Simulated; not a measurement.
Entries from a set of simulations; values are calculated unless marked as measured.

```json
{"subject": "How Ir (Iridium, Fm-3m) expands on warming", "lattice_ang": [[0.0, 1.9148, 1.9148], [1.9148, 0.0, 1.9148], [1.9148, 1.9148, 0.0]], "atoms": [["Ir", 0.0, 0.0, 0.0]], "method": "DFT PBEsol, scalar-relativistic, plane waves, PAW; PAW set soft_1", "program": "unnamed code", "settings_of_one_run": "cutoff 487.2 eV, 20×20×20 k-mesh, Methfessel-Paxton occupations, smearing width 0.2 eV, search for lower states off, highest temperature 1200 K, 4×4×4 q-mesh, PAW set soft 1", "cost": "4 runs, 14 min in all on 8 threads of Arm Neoverse N1, shared host (the runs of this entry)", "notes": "The database entry behind the starting cell differs from later determinations by our own check (0.1 to 0.3 % short, probably kX units). The program’s warnings: thermal expansion settings. C_P at room temperature is 100 % of the classical 3R an atom. In this metal the study includes the electrons’ free energy, which adds a term that grows with temperature, so the heat capacities need not level off at 3R.", "results": {"settings_of_these_figures": "PBEsol, 487.2 eV, k 20×20×20, q 4×4×4", "volume_expansion_coefficient_at_298_k": "18.84 1e-6/K", "c_p_at_298_k": "24.83 J/mol-atom/K", "entropy_at_298_k": "35.25 J/mol-atom/K", "isothermal_bulk_modulus_at_298_k": "374.7 GPa", "grueneisen_parameter_at_298_k": "2.451", "volume_at_298_k": "14.12 Å³/atom", "principal_linear_expansion_coefficients_at_298_k": "6.279, 6.279, 6.279 1e-6/K"}}
```

[Logs are printed without paths, hosts, clocks, repeated set-up lines and the standing remarks that a program may print on its own settings, such as how far it seeks lower states.]

[Hosts, paths, dates, database ids (printed as entryN), source tags and the programs' standing remarks are cut or masked in the printed files.]

[A step with changed settings may run another functional than the one named; its input shows which.]
